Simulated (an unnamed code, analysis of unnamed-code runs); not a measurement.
# Li9S3N (Pm-3m):V_S (site 2), energy along the line between two charge states (+1/0), part 2 of 2

How strongly does a change of charge at V_S (site 2) couple to the lattice of Li9S3N (Pm-3m)? We take a cell of 78 host atoms with 1 S taken out, with the states relaxed beforehand.

unnamed code; plane-wave PAW DFT, LDA; two charge states of a defect supercell on the line between their minima, with what follows for optical transitions and capture.

So far. Step 3 (Single points along the line): On a common scale the upper curve is charge +1 with an electron at the conduction bottom, so its minimum is set 1.09 eV (gap less level) over that of charge 0. Step 4 (Analysis of the line): ΔQ = 1.050 amu½ Å, ΔR = 0.362 Å, so the mode's mass is 8.4 amu.

### Step 5. Vertical changes of charge, corrected

Level of this step: place-levels on LDA runs: charge-transition levels and formation energies with image-charge correction and potential alignment at the atomic sites (unnamed code).

In an optical transition the ions can't follow, so only the electrons screen the change of charge; place-levels corrects the end points with that in mind.

cc1.vertical.yaml reads:

```yaml
host:
  run: host.relax.run
  levels_from: { run: edges.relax.run }
states: [qp1_M1.relax_smeared.run, q0.relax_smeared.run]
chemical_potentials:
  S:
    energy: -869.479588
    dataset: "<sha256 of the dataset>"
vertical:
  - { from: cc1.qp1_M1.l1.run, to: cc1.q0.l1.run, alignment: { sites: { defect_position: [0.666667, 0.833333, 0.5] } } }
  - { from: cc1.q0.l0.run, to: cc1.qp1_M1.l0.run, alignment: { sites: { defect_position: [0.666667, 0.833333, 0.5] } } }
epsilon: 4.54
static_epsilon: 11.18
geometry_from:
  cc1.qp1_M1.l1.run: qp1_M1.relax_smeared.run
  cc1.q0.l0.run: q0.relax_smeared.run
```

The run is started by

```
$ dft place-levels cc1.vertical.yaml -- --threads 4 --pin off --max-ram 7536MiB
```

Numbers of over 12 decimals in the logs are rounded to 6 here.

Log:

```text
[...]
(+1/0) 1.043 eV above the valence edge, 1.302 eV under the conduction edge
formation energy of charge +1: +3.162 eV with the Fermi level at the valence edge
formation energy of charge 0: +4.205 eV with the Fermi level at the valence edge
vertical +1 to 0: -0.867 eV against the conduction edge, +1.478 eV against the valence edge
  from vertical[0].from (cc1.qp1_M1.l1.run) to vertical[0].to (cc1.q0.l1.run): correction +0.310 eV (with +0.000 eV of the moments' energy among images, +0.000 omitted), at epsilon 4.54, the first's at 11.18; [...]
  one-particle level at charge +1: +1.041 eV over the valence edge, correction -0.095 eV
  of that level: its mesh has one k-point along a cell vector, or a list of points, so that it can be tenths of an eV off: output.eigenstates.nscf_kmesh removes part of the error, and two divisions an axis in kpoints.mp_grid remove most of it
  one-particle level at charge 0: +1.931 eV over the valence edge, correction +0.716 eV
[...]
vertical 0 to +1: +1.781 eV against the conduction edge, -0.564 eV against the valence edge
[...]
charge 0: +0.000 eV for its dipole among its images, +0.000 omitted
  of states[0] (qp1_M1.relax_smeared.run): how wide its charge is, is not read beside other atoms or cores, and a band state would take no correction. [...]
  of states[1] (q0.relax_smeared.run): its only k-point is the zone centre, where a defect's energies can be off by tenths of an eV or more: see "From the zone centre to a mesh" in the quickstart
  of vertical[0].from (cc1.qp1_M1.l1.run): its charge, or the change of it in a vertical transition, spreads by about 1.5 Å along one vector, where the cell does not tell a trapped carrier from a band state, which would take no correction: the vertical level [...]
  of vertical[0].to (cc1.q0.l1.run): its only k-point is the zone centre, where a defect's energies can be off by tenths of an eV or more: see "From the zone centre to a mesh" in the quickstart; [...]
  of vertical[1].from (cc1.q0.l0.run): its only k-point is the zone centre, where a defect's energies can be off by tenths of an eV or more: see "From the zone centre to a mesh" in the quickstart
  of vertical[1].to (cc1.qp1_M1.l0.run): its only k-point is the zone centre, where a defect's energies can be off by tenths of an eV or more: see "From the zone centre to a mesh" in the quickstart; [...]
```

Wall time 0.42 s (4 threads of Intel Xeon 6975P-C (Granite Rapids), shared host).

These are zone-centre runs, so they carry the sampling error that the finer mesh removed from the level.

Vertical changes of charge, corrected (eV). The first two columns give the cost with the electron taken from or given to that edge; the vertical level is the first column, with its sign turned where an electron leaves. One-particle levels count from the valence top, with their correction in brackets; a star marks one that the program finds not clear of the host's bands.

| charges | cost, electron at the valence top | cost, electron at the conduction bottom | correction | one-particle level, first charge | second charge |
| --- | --- | --- | --- | --- | --- |
| +1 to 0 | 1.48 | -0.87 | 0.31 | 1.04 (-0.10) | 1.93 (+0.72) |
| 0 to +1 | -0.56 | 1.78 | 0.17 | 1.11 (+0.25) | 0.05 (-0.59) * |

### Step 6. Orbitals for the electron–phonon coupling

The coupling needs overlaps of orbitals at neighbouring structures, which the program takes from norm-conserving runs with a tight threshold. They are made at the minimum of charge 0, the less charged state, and at four steps along the line, two short and two twice as long. The cutoff is set under the files' recommended 1143 eV to save time; its effect on the coupling is not tested here.

The input cc1.nc0/input.yaml has the atoms of cc1.q0.l0/input.yaml; these sections differ:

```yaml
crystal:
  symmetry: { detect: false }
basis:
  xc_grid: 2
  ecutwfc: 820
hamiltonian:
  xc: lda
  pseudopotentials: { kind: nc }
scf:
  occupations: { method: fermi_dirac, width: 0.01 }
  max_iter: 120
  lower_state_search: "off"
  n_extra_bands: 64
  convergence: { dr2_threshold: "1.0e-12 eV" }
output:
  orbitals: { bands: [v30, c30], seedname: "../cc1.nc0" }
  eigenstates: { localisation: true }
checkpoint:
  write: "../cc1.nc0.run"
  compress: false
  write_wavefunctions: true
  write_every: 100000
```

Left out against it: crystal.host.

The run is started by

```
$ dft run input.yaml --threads 4 --pin off --max-ram 7536MiB --backend cpu --events-out ev --progress --plain --runs-dir out
```

Log:

```text
[...]
Warning: basis.ecutwfc = 820 eV is below the records' recommended 1142.878222 eV, and the density's cutoff is lower with it unless basis.ecutrho_ratio is high enough to keep the records' density cutoff: compare with a run at a higher cutoff
[...]
Crystal: 77 atoms, lattice volume = 927.642 Å³
Basis set: ecut = 820 eV, 49451 PW (Γ), exchange–correlation on 240×144×216 points (8 copies of the dense FFT grid, shifted against one another)
Bands: 211, of which v1, the nominal top of the filled ones, is band 147 counted from 1 (146 counted from 0)
Symmetry: 1 space group operations
k-points: 1
[...]
SCF iter   1: F=—  HF=-17357.446273 eV  |F-HF|=—  |Δ(HF+E_count)|=         —  Δρ=4.88e-2  dr2=4.27e1  ethr=3.10e-3  ⟨swp⟩=7.0  Hψ=1031  notcnv=0  defer=43
[...]
SCF iter  16: F=-17344.295702 eV  HF=-17344.295702 eV  |F-HF|=0.00e0  |Δ(HF+E_count)|=  7.28e-12  Δρ=4.33e-9  dr2=1.61e-13  ethr=1.00e-12  ⟨swp⟩=17.0  Hψ=1647  notcnv=0
Converged-ψ floor refinement (derivative, response, wavefunction or occupation consumer): ⟨swp⟩=7.0  Hψ=770  notcnv=0
SCF 1 converged in 16 iterations: F = -17344.295702 eV  dr2 = 1.61e-13
SCF converged after 16 iterations
Free energy (F): -17344.295702 eV
[...]
Internal energy: -17344.295702 eV  (E = F + TS)
E sigma→0 (E₀):  -17344.295702 eV
Fermi energy:    5.340662 eV
[...]
--- Band table (eV) ---
[...]
```

Wall time 18 s (4 threads); peak memory 1.7 GiB.

Levels next to the filling edge (bands from 0):

| spin | band | energy (eV) | occupation | spread over (atoms) |
| --- | --- | --- | --- | --- |
| both | 141 | 3.379 | 2.00 | 10.2 |
| both | 142 | 3.416 | 2.00 | 14.5 |
| both | 143 | 3.534 | 2.00 | 17.3 |
| both | 144 | 3.558 | 2.00 | 18.5 |
| both | 145 | 3.574 | 2.00 | 16.5 |
| both | 146 | 4.661 | 2.00 | 18.3 |
| both | 147 | 6.021 | 0.00 | 64.8 |
| both | 148 | 6.176 | 0.00 | 67.4 |
| both | 149 | 6.728 | 0.00 | 49.9 |
| both | 150 | 7.037 | 0.00 | 20.1 |
| both | 151 | 7.391 | 0.00 | 26.1 |

The displaced runs:

| Q (amu½ Å) | outcome | energy less the first (meV) | time |
| --- | --- | --- | --- |
| -0.2700 | converged | 13.79 | 17 s |
| -0.1350 | converged | 3.38 | 18 s |
| 0.1350 | converged | 3.49 | 18 s |
| 0.2700 | converged | 13.67 | 18 s |

### Step 7. The coupling

The slope of the matrix element between the defect level and the band-edge states, along the line, is the coupling that drives capture.

cc1.yaml reads:

```yaml
reference: cc1.nc0.orbitals
displaced: [cc1.nc1.orbitals, cc1.nc2.orbitals, cc1.nc3.orbitals, cc1.nc4.orbitals]
states: [v8, c8]
```

The run is started by

```
$ dft overlap-orbitals cc1.yaml
```

Log:

```text
5 exports of 60 bands, 1 k-points, 1 spin channels
  cc1.nc1.orbitals: displacement 0.0931 Å, of one atom 0.0300 Å at most, of the centre of mass 0.0000 Å (removed); Q -0.27003 amu^1/2 Å
[...]
electron–phonon couplings W at the reference, in eV/(amu^1/2 Å), by a polynomial of degree 3 in Q (geometries fitted: 4); the fit error is an estimate, the difference from a quadratic fit; collinearity error 2.6e-8
k-point 0 (0.0000, 0.0000, 0.0000)
  state  energy (eV)  occupation  completeness       dE/dQ
  v8          3.3603      2.0000      0.999928    -0.04282
  v7          3.3773      2.0000      0.999983    -0.04364
  v6          3.3791      2.0000      0.999953    -0.04741
  v5          3.4159      2.0000      0.999957    -0.04865
  v4          3.5345      2.0000      0.999937    -0.03773
  v3          3.5581      2.0000      0.999933    -0.02489
  v2          3.5735      2.0000      0.999950    -0.04540
  v1          4.6606      2.0000      0.999624     0.38203
  c1          6.0208      0.0000      0.999906    -0.00937
  c2          6.1765      0.0000      0.999923     0.02094
  c3          6.7280      0.0000      0.999836    -0.01064
  c4          7.0369      0.0000      0.999516     0.22118
  c5          7.3912      0.0000      0.999436     0.15306
  c6          7.5210      0.0000      0.999330     0.21925
  c7          7.6305      0.0000      0.999923    -0.07022
  c8          7.6845      0.0000      0.999950    -0.04312
  pair         difference (eV)         |W| |W corrected|   fit error   |W| (eV per Å of the norm)  derivative coupling of corrected W (1/(amu^1/2 Å))
  v1 c2                 1.5159    0.153415      0.153350    0.000095                     0.445084             0.101158
[...]
v6 v5                 0.0368    0.027208      0.027209    0.000018                     0.078935             0.739264
[...]
c4 c8                 0.6475    0.016327      0.016279    0.000014                     0.047368             0.025141
[...]
largest fit error between levels: 0.000095 eV/(amu^1/2 Å)
written to cc1.orbital_overlaps
```

Wall time 0.57 s (4 threads).

W = d⟨defect|H|band⟩/dQ in eV amu⁻½ Å⁻¹, root mean square over the states named: the first spread-out states under and over the defect level, with partners within 0.06 eV, five at most; they need not be the host's band edges:

| carrier | spin | defect level | edge states | \|W\| | \|W\| with the projectors' correction | fit error | slope of the defect level (same unit) |
| --- | --- | --- | --- | --- | --- | --- | --- |
| hole | both | v1 | v2 v3 v4 | 2.1e-4 | 2.1e-4 | 1.4e-7 | 0.382 |
| electron | both | v1 | c1 | 7.4e-5 | 7.5e-5 | 1.6e-9 | 0.382 |

The largest couplings of the defect level to single states of the window: c2 (+1.52 eV) 0.15, c3 (+2.07 eV) 0.044, c7 (+2.97 eV) 0.012, c4 (+2.38 eV) 0.0011, c6 (+2.86 eV) 4.5e-4.

### Step 8. Masses of the carriers

A charged centre draws or repels the carrier, by a factor that depends on its mass.

masses/input.yaml reads:

```yaml
crystal:
  lattice:
    - [5.3671407207, 0.0, 0.0]
    - [0.0, 5.3671407207, 0.0]
    - [0.0, 0.0, 5.3671407207]
  atoms:
    - { symbol: Li, position: [0.782916319, 0.217083681, 0.782916319] }
    - { symbol: Li, position: [0.217083681, 0.217083681, 0.217083681] }
    - { symbol: Li, position: [0.782916319, 0.782916319, 0.782916319] }
    - { symbol: Li, position: [0.217083681, 0.782916319, 0.217083681] }
    - { symbol: Li, position: [0.782916319, 0.217083681, 0.217083681] }
    - { symbol: Li, position: [0.782916319, 0.782916319, 0.217083681] }
    - { symbol: Li, position: [0.5, 0.5, 0.5] }
    - { symbol: Li, position: [0.217083681, 0.782916319, 0.782916319] }
    - { symbol: Li, position: [0.217083681, 0.217083681, 0.782916319] }
    - { symbol: S, position: [0.5, 0.5, 0.0] }
    - { symbol: S, position: [0.0, 0.5, 0.5] }
    - { symbol: S, position: [0.5, 0.0, 0.5] }
    - { symbol: "N", position: [0.0, 0.0, 0.0] }
basis:
  ecutwfc: 420
  xc_grid: 2
hamiltonian:
  xc: lda
kpoints:
  mp_grid: { grid: [5, 5, 5] }
scf:
  occupations: { method: fixed }
  n_extra_bands: 6
  self_checks: high
output:
  eigenstates:
    kpoints:
      - [0.0, 0.0, 0.0]
      - [0.02562621, 0.0, 0.0]
      - [-0.02562621, 0.0, 0.0]
      - [0.0, 0.02562621, 0.0]
      - [0.0, -0.02562621, 0.0]
      - [0.0, 0.0, 0.02562621]
      - [0.0, 0.0, -0.02562621]
      - [0.0, 0.0, 0.0]
      - [0.02562621, 0.0, 0.0]
      - [-0.02562621, 0.0, 0.0]
      - [0.0, 0.02562621, 0.0]
      - [0.0, -0.02562621, 0.0]
      - [0.0, 0.0, 0.02562621]
      - [0.0, 0.0, -0.02562621]
checkpoint:
  read: "../edges.run"
```

The run is started by

```
$ dft run input.yaml --threads 4 --pin off --max-ram 7536MiB --backend cpu --events-out ev --progress --plain --runs-dir out
```

Log:

```text
[...]
Crystal: 13 atoms, lattice volume = 154.607 Å³
Basis set: ecut = 420 eV, 2969 PW (Γ), exchange–correlation on 72×72×72 points (8 copies of the dense FFT grid, shifted against one another)
Bands: 31, of which v1, the nominal top of the filled ones, is band 25 counted from 1 (24 counted from 0)
Symmetry: 48 space group operations
[...]
k-points: 10 of 125
[...]
SCF iter   1: F=—  HF=-4812.006587 eV  |F-HF|=—  |Δ(HF+E_count)|=         —  Δρ=1.86e-6  dr2=5.02e-9  ethr=3.19e-11  ⟨swp⟩=3.0  Hψ=924  notcnv=0
[...]
SCF iter   2: F=-4812.006587 eV  HF=-4812.006587 eV  |F-HF|=1.42e-10  |Δ(HF+E_count)|=  2.11e-10  Δρ=1.01e-6  dr2=1.63e-9  ethr=1.00e-11  ⟨swp⟩=2.0  Hψ=478  notcnv=0
SCF 1 converged in 2 iterations: F = -4812.006587 eV  dr2 = 1.63e-9
[...]
NSCF: frozen V_eff on 14 k-points
SCF converged after 2 iterations
Free energy (F): -4812.006587 eV
[...]
Internal energy: -4812.006587 eV  (E = F + TS)
E sigma→0 (E₀):  -4812.006587 eV
Fermi energy:    3.861190 eV
[...]
--- Band table (eV; the first three rows and the last of 10) ---
[...]
[... further k-points left out ...]
```

The job ended after 1.3 s (4 threads; peak memory 0.52 GiB).

Second differences of the edge levels at 0.03 Å⁻¹, averaged as inverse masses over directions and degenerate bands, give 0.36 mₑ for electrons and 0.91 mₑ for holes (no spin–orbit coupling). They enter the Sommerfeld factor and the thermal velocity alone.

### Step 9. Capture of an electron, charge +1 to 0

The curves, the energy released (gap less level) and the coupling give the rate of capture by emission of many phonons. The lines are broadened by 0.8 of the final state's quantum from a parabola through all points (the command fits its own curves, starred points included); the degeneracy counts equivalent final structures from the two point groups; the ions beyond the cell enter as one more mode, at the host's longitudinal optical energy from its linear-response run.

cc1.electron.yaml reads:

```yaml
curves:
  runs:
    initial: [cc1.qp1_M1.lm1.run, cc1.qp1_M1.lm0.5.run, cc1.qp1_M1.l0.run, cc1.qp1_M1.l0.25.run, cc1.qp1_M1.l0.5.run, cc1.qp1_M1.l0.75.run, cc1.qp1_M1.l1.run, cc1.qp1_M1.l1.5.run, cc1.qp1_M1.l2.run]
    final: [cc1.q0.lm1.run, cc1.q0.lm0.5.run, cc1.q0.l0.run, cc1.q0.l0.25.run, cc1.q0.l0.5.run, cc1.q0.l0.75.run, cc1.q0.l1.run, cc1.q0.l1.5.run, cc1.q0.l2.run]
    polar_host:
      electronic_epsilon: 4.54
      static_epsilon: 11.18
      phonon_energy: "56.8 meV"
energy_released: "1.091 eV"
coupling: 7.45e-05
coupling_at: final
degeneracy: 1
carrier:
  effective_mass: 0.36
  charge_ratio: -1
  epsilon: 11.18
temperatures: [200, 250, 300, 350, 400, 500]
broadening: "30.0 meV"
```

The run is started by

```
$ dft capture-carriers cc1.electron.yaml
```

Log:

```text
initial          Q = 1.0718 u^1/2 Å, phonon energy 0.04235 eV, fitted to 0.00486 eV r.m.s.
final            Q = 0.0364 u^1/2 Å, phonon energy 0.03777 eV, fitted to 0.00836 eV r.m.s.
crossing         none
off the line     0.0000 u^1/2 Å at the most
beyond the cell  phonon energy 0.05680 eV, Huang–Rhys factor 4.5844, in the rates and not in the crossing
volume           927.64 Å^3
   T (K)   rate (1/s)   Sommerfeld   C (cm^3/s)     σ (cm^2)
   200.0     3.1265e5     1.0699e1   3.1030e-15   1.9523e-22
   250.0     4.2517e5     9.5751e0   3.7764e-15   2.1252e-22
   300.0     5.9321e5     8.7474e0   4.8136e-15   2.4729e-22
   350.0     8.2762e5     8.1057e0   6.2230e-15   2.9598e-22
   400.0     1.1387e6     7.5899e0   8.0171e-15   3.5668e-22
   500.0     2.0222e6     6.8043e0   1.2764e-14   5.0792e-22
```

Wall time 0.37 s (4 threads).

With curves fitted to degree 4 the command refused:

```text
Error: invalid value for `curves`: the initial curve: the fitted polynomial of degree 4 falls without bound. Take an even degree from 2, another one if this is even, or add points further out
```

### Step 10. Capture of a hole, charge 0 to +1

The curves, the energy released (the level) and the coupling give the rate of capture by emission of many phonons. The lines are broadened by 0.8 of the final state's quantum from a parabola through all points (the command fits its own curves, starred points included); the degeneracy counts equivalent final structures from the two point groups; the ions beyond the cell enter as one more mode, at the host's longitudinal optical energy from its linear-response run.

cc1.hole.yaml reads:

```yaml
curves:
  runs:
    initial: [cc1.q0.lm1.run, cc1.q0.lm0.5.run, cc1.q0.l0.run, cc1.q0.l0.25.run, cc1.q0.l0.5.run, cc1.q0.l0.75.run, cc1.q0.l1.run, cc1.q0.l1.5.run, cc1.q0.l2.run]
    final: [cc1.qp1_M1.lm1.run, cc1.qp1_M1.lm0.5.run, cc1.qp1_M1.l0.run, cc1.qp1_M1.l0.25.run, cc1.qp1_M1.l0.5.run, cc1.qp1_M1.l0.75.run, cc1.qp1_M1.l1.run, cc1.qp1_M1.l1.5.run, cc1.qp1_M1.l2.run]
    polar_host:
      electronic_epsilon: 4.54
      static_epsilon: 11.18
      phonon_energy: "56.8 meV"
energy_released: "1.254 eV"
coupling: 0.000205
coupling_at: initial
degeneracy: 1
carrier:
  effective_mass: 0.906
  charge_ratio: 0
  epsilon: 11.18
temperatures: [100, 150, 300, 350, 500, 700]
broadening: "34.1 meV"
```

The run is started by

```
$ dft capture-carriers cc1.hole.yaml
```

Log:

```text
initial          Q = 1.0138 u^1/2 Å, phonon energy 0.03777 eV, fitted to 0.00836 eV r.m.s.
final            Q = -0.0216 u^1/2 Å, phonon energy 0.04235 eV, fitted to 0.00486 eV r.m.s.
crossing         Q = 2.9494 u^1/2 Å, 0.6393 eV over the initial minimum, past the computed points
off the line     0.0000 u^1/2 Å at the most
[...]
volume           927.64 Å^3
   T (K)   rate (1/s)   Sommerfeld   C (cm^3/s)     σ (cm^2)
   100.0     1.7710e5     1.0000e0   1.6428e-16   2.3190e-23
   150.0     2.3500e5     1.0000e0   2.1799e-16   2.5125e-23
   300.0     9.6120e5     1.0000e0   8.9165e-16   7.2667e-23
   350.0     1.5178e6     1.0000e0   1.4079e-15   1.0623e-22
   500.0     4.6507e6     1.0000e0   4.3142e-15   2.7234e-22
   700.0     1.2562e7     1.0000e0   1.1653e-14   6.2174e-22
```

The job ended after 0.44 s (4 threads).

### Step 11. Results

| Property | Result |
| --- | --- |
| level (plus 1/0) above the valence top | 1.25 eV |
| ΔQ | 1.05 amu½ Å |
| relaxation energy of charge plus 1 | 0.24 eV |
| relaxation energy of charge 0 | 0.19 eV |
| effective phonon of charge 0 | 37 meV |
| Huang–Rhys factor of charge 0 | 5.2 |
| vertical level, plus 1 to 0 | 1.48 eV above the valence top |
| vertical level, 0 to plus 1 | 0.56 eV above the valence top |
| coupling to the filled band states v2 v3 v4 | 2.1e-4 eV amu⁻½ Å⁻¹ |
| coupling to the empty band states c1 | 7.5e-5 eV amu⁻½ Å⁻¹ |

In words: A change of charge +1/0 moves the atoms by ΔQ = 1.05 amu½ Å and the cell's lattice takes up 0.24 eV (charge +1) and 0.19 eV (charge 0). From the lower to the upper state's minimum the largest moves are 0.09 to 0.12 Å, by 8 Li atoms, 2.5 Å from the defect's centre. One parabola misses the points of the lower curve by much, through anharmonicity or a point on another state, so phonon energy and S are rough. From the cell's curves alone, an electron falling from the conduction bottom emits at 0.90 eV, and lifting it back takes 1.33 eV. For +1 to 0, the corrected one-particle levels (1.04 and 1.93 eV) miss the vertical level from total energies (1.48 eV) by up to 0.45 eV; LDA's curvature in the occupation and the error of the finite-size corrections both go into that miss. At the zone centre alone the level lies at 1.04 eV, against 1.25 eV on the finer mesh; the vertical levels belong to the first, so they are off by about as much. Along this line the defect level barely couples to the empty band states taken, so the printed electron coefficient (4.8e-15 cm³/s at 300 K) isn't taken as a result: other states of the band, or modes off this line, can couple more. Along this line the defect level barely couples to the filled band states taken, so the printed hole coefficient (8.9e-16 cm³/s at 300 K) isn't taken as a result: other states of the band, or modes off this line, can couple more. One coordinate stands for all modes. Where the curves cross high up or not at all, a rate falls steeply with the energy released, so the functional's gap error can move it by orders of magnitude. Ions beyond the cell can't answer the change of charge, so relaxation energies and S on the line, which come from uncorrected cell energies, are too small in ionic hosts, in small cells by a factor that can pass two. The runs told in this session's steps took 4.2 min of wall time together, on 4 threads. What this leaves open: sampling at the zone centre alone can move energies of charged and open-shell states by tenths of an eV or more in cells of this size; the images are only 7.6 Å apart; LDA makes the gap too small and tends to spread out bound carriers.

[Logs are printed without paths, hosts, clocks, repeated set-up lines and the standing remarks that a program may print on its own settings, such as how far it seeks lower states.]

[Hosts, paths, dates, database ids (printed as entryN), source tags and the programs' standing remarks are cut or masked in the printed files.]

[For some hosts the program warned that the k-mesh of the response run may be too coarse for force constants and the static dielectric constant; such warnings are not shown here.]
